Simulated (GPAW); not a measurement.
Two runs on CuI (Marshite).

The database entry behind the starting cell differs from later determinations by our own check (about 0.15 % long (mineral sample)), so it need not match the best structure at ambient conditions.

It takes space group F-43m (No. 216, cubic). The conventional cell has a = 6.063 Å, b = 6.063 Å, c = 6.063 Å, α = 90.00°, β = 90.00°, γ = 90.00°. Cu has 4 I at 2.63 Å nearest. Nearest to I lie 4 Cu at 2.63 Å. Farther neighbours and most contacts between anions are not listed.

```xyz
2
Lattice="0.0000 3.0315 3.0315 3.0315 0.0000 3.0315 3.0315 3.0315 0.0000" Properties=species:S:1:pos:R:3 pbc="T T T"
Cu    1.5157    1.5157    1.5157
I     0.0000    0.0000    0.0000
```

The cell and positions come from the Crystallography Open Database and are kept as given unless a step says otherwise. Spin-orbit coupling is left out unless a run names it.

The first (GPAW, G0W0 on PBE, PAW, 4×4×4 mesh, 232 bands, screening to 150 eV, Godby-Needs plasmon pole) moved the gap on the mesh from 1.14 eV to 2.03 eV.

**Question.** What gap does the second give (GPAW, G0W0 on PBE, PAW, 4×4×4 mesh, 232 bands, screening to 150 eV, full frequency, Hilbert transform)?

2.10 eV, that is +0.07 eV from the first. These two treatments agree here; that need not hold for other pole counts or grids.

These stock PAW sets were not made for GW; the filled d or f shell of I lies in the frozen core, which bears on start and correction.

In the G0W0 run levels were corrected at 1 k point alone, so a gap called «on the mesh» is the least over those, and an edge elsewhere would be missed.

Measured cost of this study's runs, whether or not they are used above (GPAW, PBE, CuI, 2 atoms, k-mesh 4×4×4, cutoff 600 eV), all on 4 MPI ranks of Intel Xeon Platinum 8488C (Sapphire Rapids), shared host:

| run | bands | screening cutoff | frequencies | wall time |
| --- | --- | --- | --- | --- |
| states at fixed density | 242 | – | – | 11 s |
| G0W0 | 232 | 150 eV | plasmon pole | 56 s |
| G0W0 | 232 | 150 eV | full frequency | 2.4 min |

Each time is that of one step. Some steps read the files of earlier runs, which need not all be listed here.

[Paths, hosts, dates, memory and timing lines, banners, echoed tables and standing remarks are left out of the program output.]

[Logs are printed without paths, hosts, clocks, repeated set-up lines and the standing remarks that a program may print on its own settings, such as how far it seeks lower states.]

[Runs of the session that timed out or met a known fault of the program may be left out.]

[Hosts, paths, dates, database ids (printed as entryN), source tags and the programs' standing remarks are cut or masked in the printed files.]
